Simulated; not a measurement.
# Cl_Br (0) in a 64-atom cell of KBr (Fm-3m)

How does the lattice of KBr (Fm-3m) respond to Cl_Br at charge 0, and which states lie at the filling edge? The model is a cell of 64 host atoms with 1 Br taken out and 1 Cl put in.

Method: plane-wave PAW DFT, PBE; relaxation and single points of a defect supercell.

## 1. The starting structure

The cell holds 64 atoms: 32 K, 31 Br and 1 Cl. Its edges and angles: a = 13.402 Å, b = 13.402 Å, c = 13.402 Å, α = 90.0°, β = 90.0°, γ = 90.0°. It derives from KBr (space group Fm-3m). Nearest the centre at fractional (0.250, 0.500, 0.500): Cl31 at 0.00 Å, K28 at 3.35 Å, K27 at 3.35 Å, K12 at 3.35 Å, K19 at 3.35 Å, K25 at 3.35 Å, K57 at 3.35 Å, Br24 at 4.74 Å.

Structure file:

```xyz
64
Lattice="13.4017 0.0000 0.0000 0.0000 13.4017 0.0000 0.0000 0.0000 13.4017" Properties=species:S:1:pos:R:3 pbc="T T T"
K     0.0000    0.0000    0.0000
K     0.0000    3.3504    3.3504
K     3.3504    0.0000    3.3504
K     3.3504    3.3504    0.0000
Br    0.0000    0.0000    3.3504
Br    0.0000    3.3504    0.0000
Br    3.3504    0.0000    0.0000
Br    3.3504    3.3504    3.3504
K     0.0000    0.0000    6.7009
K     0.0000    3.3504   10.0513
K     3.3504    0.0000   10.0513
K     3.3504    3.3504    6.7009
Br    0.0000    0.0000   10.0513
Br    0.0000    3.3504    6.7009
Br    3.3504    0.0000    6.7009
Br    3.3504    3.3504   10.0513
K     0.0000    6.7009    0.0000
K     0.0000   10.0513    3.3504
K     3.3504    6.7009    3.3504
K     3.3504   10.0513    0.0000
Br    0.0000    6.7009    3.3504
Br    0.0000   10.0513    0.0000
Br    3.3504    6.7009    0.0000
Br    3.3504   10.0513    3.3504
K     0.0000    6.7009    6.7009
K     0.0000   10.0513   10.0513
K     3.3504    6.7009   10.0513
K     3.3504   10.0513    6.7009
Br    0.0000    6.7009   10.0513
Br    0.0000   10.0513    6.7009
Cl    3.3504    6.7009    6.7009
Br    3.3504   10.0513   10.0513
K     6.7009    0.0000    0.0000
K     6.7009    3.3504    3.3504
K    10.0513    0.0000    3.3504
K    10.0513    3.3504    0.0000
Br    6.7009    0.0000    3.3504
Br    6.7009    3.3504    0.0000
Br   10.0513    0.0000    0.0000
Br   10.0513    3.3504    3.3504
K     6.7009    0.0000    6.7009
K     6.7009    3.3504   10.0513
K    10.0513    0.0000   10.0513
K    10.0513    3.3504    6.7009
Br    6.7009    0.0000   10.0513
Br    6.7009    3.3504    6.7009
Br   10.0513    0.0000    6.7009
Br   10.0513    3.3504   10.0513
K     6.7009    6.7009    0.0000
K     6.7009   10.0513    3.3504
K    10.0513    6.7009    3.3504
K    10.0513   10.0513    0.0000
Br    6.7009    6.7009    3.3504
Br    6.7009   10.0513    0.0000
Br   10.0513    6.7009    0.0000
Br   10.0513   10.0513    3.3504
K     6.7009    6.7009    6.7009
K     6.7009   10.0513   10.0513
K    10.0513    6.7009   10.0513
K    10.0513   10.0513    6.7009
Br    6.7009    6.7009   10.0513
Br    6.7009   10.0513    6.7009
Br   10.0513    6.7009    6.7009
Br   10.0513   10.0513   10.0513
```

The host's dielectric constants go in as inputs: 2.50 for the electrons alone, 5.66 with the ions, from a response run on this crystal (DFPT, PBE) at that run's own cell.

The cell's shortest repeat is 13.4 Å.

## 2. Geometry, PBE

Each atom starts 0.03 Å or so off its site in a random direction: a symmetric start keeps its symmetry, and would miss off-centre moves and Jahn–Teller distortions. Forces are taken at the zone centre alone.

Input file q0.relax_smeared/input.yaml:

```yaml
crystal:
  lattice:
    - [6.70085131, 0.0, 0.0]
    - [0.0, 6.70085131, 0.0]
    - [0.0, 0.0, 6.70085131]
  atoms:
    - { symbol: K, position: [0.0, 0.0, 0.0] }
    - { symbol: K, position: [0.0, 0.5, 0.5] }
    - { symbol: K, position: [0.5, 0.0, 0.5] }
    - { symbol: K, position: [0.5, 0.5, 0.0] }
    - { symbol: Br, position: [0.0, 0.0, 0.5] }
    - { symbol: Br, position: [0.0, 0.5, 0.0] }
    - { symbol: Br, position: [0.5, 0.0, 0.0] }
    - { symbol: Br, position: [0.5, 0.5, 0.5] }
  supercell: [2, 2, 2]
  defects: [{ substitution: { at: 30, symbol: Cl } }]
basis:
  ecutwfc: 420
  xc_grid: 2
hamiltonian:
  xc: pbe
  pseudopotentials: { kind: paw, paw: { folder: soft_1 } }
kpoints:
  mp_grid: { grid: [1, 1, 1] }
scf:
  occupations: { method: fermi_dirac, width: 0.01 }
  max_iter: 80
output:
  forces: true
  charged_corrections: { epsilon: 2.5, static_epsilon: 5.66 }
relax:
  f_tol: 0.008
  max_steps: 80
  random_displacement: { amplitude: 0.03, seed: 5 }
checkpoint:
  write: "../q0.relax_smeared.run"
  compress: false
  write_wavefunctions: true
  write_every: 100000
```

The run is started by

```bash
$ dft run input.yaml --threads 4 --pin off --max-ram 7536MiB --backend cpu --events-out ev --progress --plain --runs-dir out
```

Numbers of over 12 decimals in the logs are rounded to 6 here.

What it wrote:

```text
[... repeated set-up lines and file paths are left out, and long positions are rounded to six places ...]
Engine: dft, aarch64-unknown-linux-gnu
Pseudopotentials: kind: paw
Pseudopotential: K, paw, valence charge 9, recommended cutoff 420 eV (normal), soft_1/K.paw
Pseudopotential: Br, paw, valence charge 7, recommended cutoff 420 eV (normal), soft_1/Br.paw
Pseudopotential: Cl, paw, valence charge 7, recommended cutoff 420 eV (normal), soft_1/Cl.paw
Functional definition: PBE
  parameter kappa = 0.804
  parameter beta = 0.066725
  exchange = pbe_x(kappa = kappa, mu = beta*pi^2/3)
  correlation = pbe_c(beta = beta)
Crystal: 64 atoms, lattice volume = 2407.021 Å³
Basis set: ecut = 420 eV, 47089 PW (Γ), exchange–correlation on 180×180×180 points (8 copies of the dense FFT grid, shifted against one another)
Bands: 320, of which v1, the nominal top of the filled ones, is band 256 counted from 1 (255 counted from 0)
Symmetry: 1 space group operations
k-points: 1
Non-local potential: K, projectors of the file, l = 0: 3, l = 1: 2, l = 2: 2
Non-local potential: Br, projectors of the file, l = 0: 2, l = 1: 2, l = 2: 2
Non-local potential: Cl, projectors of the file, l = 0: 2, l = 1: 2, l = 2: 1
PAW form: soft (Blöchl's): semilocal exchange-correlation on the pseudo side does not see the compensation charge
PAW one-centre angular grid: K, 110 points (default); XC on 64 Gauss nodes
PAW one-centre angular grid: Br, 110 points (default); XC on 64 Gauss nodes
PAW one-centre angular grid: Cl, 110 points (default); XC on 64 Gauss nodes
Initial density: superposition of atomic densities (chi_scale 0.1, normalization cell, long waves kept (reshape's long-wave potential 0.05 eV rms))
Initial wavefunctions: pseudopotential atomic-orbital guess
Functional: x = pbe(κ = 0.804, μ = 0.219515), c = pbe(β = 0.066725)
SCF iter   1: F=—  HF=-136702.297645 eV  |F-HF|=—  |Δ(HF+E_count)|=         —  Δρ=3.53e-2  dr2=4.95e1  ethr=3.10e-3  ⟨swp⟩=6.0  Hψ=1215  notcnv=0  defer=25
preconditioner: auto → Resta (q_TF=auto, 2.108 Å⁻¹)  ε∞=2.3  [insulator: Δε(μ)=2.943 eV  Ē_g=13.874 eV  σ=0.010 eV  W_gap=1.00  n_scr=388 (ndim 8)  ℏωp=16.0 eV  f_vac=0.000  D(μ)=0.00/eV (n_scr^D=0)  ε∞_Penn≈2.3]
SCF iter   2: F=—  HF=-136683.015384 eV  |F-HF|=—  |Δ(HF+E_count)|=    1.93e1  Δρ=1.10e-2  dr2=6.10e0  ethr=3.10e-3  ⟨swp⟩=3.0  Hψ=637  notcnv=0  defer=57
SCF iter   3: F=—  HF=-136680.812371 eV  |F-HF|=—  |Δ(HF+E_count)|=    2.20e0  Δρ=4.37e-3  dr2=6.28e-1  ethr=1.19e-3  ⟨swp⟩=2.0  Hψ=526  notcnv=0  defer=57
SCF iter   4: F=—  HF=-136680.943611 eV  |F-HF|=—  |Δ(HF+E_count)|=   1.31e-1  Δρ=1.04e-3  dr2=4.87e-2  ethr=1.23e-4  ⟨swp⟩=3.0  Hψ=372  notcnv=0  defer=57
SCF iter   5: F=—  HF=-136680.963193 eV  |F-HF|=—  |Δ(HF+E_count)|=   1.96e-2  Δρ=3.16e-4  dr2=3.46e-3  ethr=9.51e-6  ⟨swp⟩=3.0  Hψ=485  notcnv=0  defer=57
SCF iter   6: F=—  HF=-136680.970000 eV  |F-HF|=—  |Δ(HF+E_count)|=   6.81e-3  Δρ=9.90e-5  dr2=2.98e-4  ethr=6.75e-7  ⟨swp⟩=2.0  Hψ=494  notcnv=0  defer=57
SCF iter   7: F=—  HF=-136680.970471 eV  |F-HF|=—  |Δ(HF+E_count)|=   4.70e-4  Δρ=2.64e-5  dr2=1.34e-5  ethr=5.82e-8  ⟨swp⟩=3.0  Hψ=554  notcnv=0  defer=57
SCF iter   8: F=-136680.970500 eV  HF=-136680.970499 eV  |F-HF|=1.14e-6  |Δ(HF+E_count)|=   2.86e-5  Δρ=2.99e-6  dr2=2.84e-7  ethr=3.13e-10  ⟨swp⟩=4.0  Hψ=1060  notcnv=0
SCF 1 converged in 8 iterations: F = -136680.970500 eV  dr2 = 2.84e-7
  greatest PAW one-centre occupation: 0.987 electrons in one spin orbital (limit 2), on the K atom at site 49 (counted from 0), in its partial waves of l = 0
relax step   1: F+E_penalty+E_count = -136680.97050032 eV  Δ(F+E_penalty+E_count) = +0.000e0 eV  max|allowed force component| = 1.224e-1 eV/Å  Δτ_max = 0.0000 Å  (8 SCF iters, dr2 threshold 1.60e-6 eV, accepted)
[... the SCF cycles and remarks between the steps are left out from here to the last step ...]
relax step   2: F+E_penalty+E_count = -136681.01683222 eV  Δ(F+E_penalty+E_count) = -4.633e-2 eV  max|allowed force component| = 5.637e-2 eV/Å  Δτ_max = 0.0443 Å  (5 SCF iters, dr2 threshold 9.36e-7 eV, accepted)
relax step   3: F+E_penalty+E_count = -136681.03221019 eV  Δ(F+E_penalty+E_count) = -1.538e-2 eV  max|allowed force component| = 5.159e-3 eV/Å  Δτ_max = 0.0447 Å  (6 SCF iters, dr2 threshold 1.99e-7 eV, accepted)
iter 1 solved again at ethr=6.02e-11 eV; its pass at ethr=3.10e-3 eV (dr2=3.08e-7 eV) is discarded
SCF iter   1: F=—  HF=-136681.032544 eV  |F-HF|=—  |Δ(HF+E_count)|=         —  Δρ=4.49e-6  dr2=3.61e-7  ethr=6.02e-11  ⟨swp⟩=2.0  Hψ=1085  notcnv=0  defer=57
SCF iter   2: F=—  HF=-136681.032210 eV  |F-HF|=—  |Δ(HF+E_count)|=   3.35e-4  Δρ=3.38e-6  dr2=1.96e-7  ethr=6.02e-11  ⟨swp⟩=3.0  Hψ=711  notcnv=0  defer=57
SCF iter   3: F=—  HF=-136681.032210 eV  |F-HF|=—  |Δ(HF+E_count)|=   2.87e-7  Δρ=2.46e-6  dr2=9.72e-8  ethr=3.83e-11  ⟨swp⟩=2.0  Hψ=282  notcnv=0  defer=57
SCF iter   4: F=-136681.032210 eV  HF=-136681.032210 eV  |F-HF|=1.54e-8  |Δ(HF+E_count)|=   3.66e-7  Δρ=5.57e-7  dr2=8.37e-9  ethr=1.25e-11  ⟨swp⟩=4.0  Hψ=975  notcnv=0
SCF 4 converged in 4 iterations: F = -136681.032210 eV  dr2 = 8.37e-9
relax step   4: F+E_penalty+E_count = -136681.03221021 eV  Δ(F+E_penalty+E_count) = -1.831e-8 eV  max|allowed force component| = 5.157e-3 eV/Å  Δτ_max = 0.0000 Å  (4 SCF iters, accepted)
NSCF: frozen V_eff on 1 k-points
the search or the solves at the SCF's close may have found levels that the self-consistency loop had missed (the run counts none). By its estimate they hold under 1e-12 electrons; where the run keeps them, the occupations were computed again with them
the band table was solved once a step of the walk had ended and its energy, with any forces and stress, was formed, with the checks that follow a solve (1410 applications of the Hamiltonian). They found nothing against the state; [...]
SCF converged after 4 iterations
Free energy (F): -136681.032210 eV
Harris-Foulkes:  -136681.032210 eV  (|F-HF|=1.54e-8)
Internal energy: -136681.032210 eV  (E = F + TS)
E sigma→0 (E₀):  -136681.032210 eV
Fermi energy:    2.919823 eV
--- Per-component energies (eV) ---
  E_band       = -4448.416735
  E_kinetic    = 12404.965479
  E_local      = -26883.742569  (includes V_loc(G=0)·N_el)
  E_nonlocal   = 2025.473420
  E_hartree    = 8958.198349
  E_xc         = -10569.971850
  E_vxc        = -8814.007549  (∫ρ·V_xc dr)
  E_paw        = -97405.331854  (= ΣΔE_a)
  E_vpaw       = -1097.502249  (= ΣTr[D̂ρ^β])
  E_aug_tail   = -0.000082  (compensation charges beyond the density's cutoff)
  E_ewald      = -25210.623103
  E_smearing   = -0.000000  (= −TS)
  E_closure    = -0.000000  (closes the sum)
  Σ components = -136681.032210   (vs F -136681.032210, Δ=0.00e0)
--- Forces (eV/Å), atoms counted from 1 ---
  atom   1  K      0.00175236     0.00019749    -0.00049146
  atom   2  K     -0.00334252    -0.00137780    -0.00010499
  [... 9 atoms left out ...]
  atom  12  K     -0.00092298     0.00151271    -0.00180120
  [... 1 atom left out ...]
  atom  14  Br    -0.00015972    -0.00208343     0.00264909
  [... 4 atoms left out ...]
  atom  19  K      0.00107641     0.00123583     0.00334031
  [... 4 atoms left out ...]
  atom  24  Br    -0.00150857     0.00298901    -0.00168727
  atom  25  K      0.00066716     0.00094336     0.00016701
  [... 1 atom left out ...]
  atom  27  K      0.00045097     0.00175629    -0.00193918
  atom  28  K     -0.00050522    -0.00237549    -0.00152911
  [... 1 atom left out ...]
  atom  30  Br    -0.00242426     0.00217226     0.00151265
  atom  31  Cl    -0.00031042     0.00068316    -0.00080077
  [... 25 atoms left out ...]
  atom  57  K     -0.00023788     0.00087316    -0.00018751
  [... 7 atoms left out ...]
  max |Σ_I F_I| component: 1.60e-5 eV/Å
--- Band table (eV) ---
  k-point 0: bands = ["-27.1414", "-27.1394", "-27.1382", "-27.1374", [... 312 left out ...] "8.3582", "8.3583", "8.7901", "8.7902"]
--- Relaxed structure (4 steps of the walk, 4 accepted, 0 SCFs on fresh bases) ---
  F+E_penalty+E_count = -136681.03221021 eV   max|allowed force component| = 5.157e-3 eV/Å
  atoms:
    - { symbol: K, position: [8.91808475766591e-5, 3.102909015063646e-5, -0.000274] }
    - { symbol: K, position: [0.000119, 0.250044, 0.249538] }
    [... 9 atoms left out ...]
    - { symbol: K, position: [0.250177, 0.255161, 0.499718] }
    [... 1 atom left out ...]
    - { symbol: Br, position: [0.000740, 0.250773, 0.499527] }
    [... 4 atoms left out ...]
    - { symbol: K, position: [0.249952, 0.500000, 0.254920] }
    [... 4 atoms left out ...]
    - { symbol: Br, position: [0.250081, 0.749248, 0.250490] }
    - { symbol: K, position: [0.005434, 0.499993, 0.499712] }
    [... 1 atom left out ...]
    - { symbol: K, position: [0.250041, 0.499961, 0.744595] }
    - { symbol: K, position: [0.250198, 0.744832, 0.499821] }
    [... 1 atom left out ...]
    - { symbol: Br, position: [0.000888, 0.749312, 0.499721] }
    - { symbol: Cl, position: [0.250085, 0.499890, 0.499884] }
    [... 25 atoms left out ...]
    - { symbol: K, position: [0.494758, 0.499945, 0.499823] }
    [... 7 atoms left out ...]
```

It took 55 s on 4 threads of Arm Neoverse V2, shared host; peak memory 2.4 GiB; 3.5 min of CPU time.

Relaxation path:

```
step  energy less that of the first step (eV)  largest force component (eV/Å)
   1                                   0.0000                          0.1224
   2                                  -0.0463                          0.0564
   3                                  -0.0617                          0.0052
   4                                  -0.0617                          0.0052
```

The atoms that moved most (Å, from the sites as typed, ahead of the random displacement, the mean shift of all atoms taken out):

```
atom      dx      dy      dz  length
 K25   0.072   0.000  -0.001   0.072
 K57  -0.071  -0.001   0.001   0.071
 K28   0.002  -0.069   0.001   0.070
 K27  -0.001  -0.001  -0.069   0.069
 K19  -0.002   0.000   0.069   0.069
 K12   0.001   0.069  -0.001   0.069
Br53  -0.012   0.001   0.012   0.017
Br16   0.000   0.009  -0.012   0.015
```

The largest force component ends at 0.0052 eV/Å, within the tolerance of 0.008 eV/Å. The energy fell by 0.06 eV, counted from the randomly displaced start.

Neighbours of Cl31 at the end:

```
atom  distance (Å)
 K25         3.279
 K57         3.279
 K27         3.280
 K12         3.280
 K28         3.283
 K19         3.283
Br16         4.721
Br53         4.723
Br14         4.724
Br61         4.724
Br29         4.724
Br46         4.724
Br32         4.725
 Br8         4.725
Br30         4.725
Br62         4.725
```

(Continued in part 2 of 2.)

[Logs are printed without paths, hosts, clocks, repeated set-up lines and the standing remarks that a program may print on its own settings, such as how far it seeks lower states.]

[Hosts, paths, dates, database ids (printed as entryN), source tags and the programs' standing remarks are cut or masked in the printed files.]

[A defect's name tells the site on which it was built; relaxed atoms can leave that site.]

[For some hosts the program warned that the k-mesh of the response run may be too coarse for force constants and the static dielectric constant; such warnings are not shown here.]
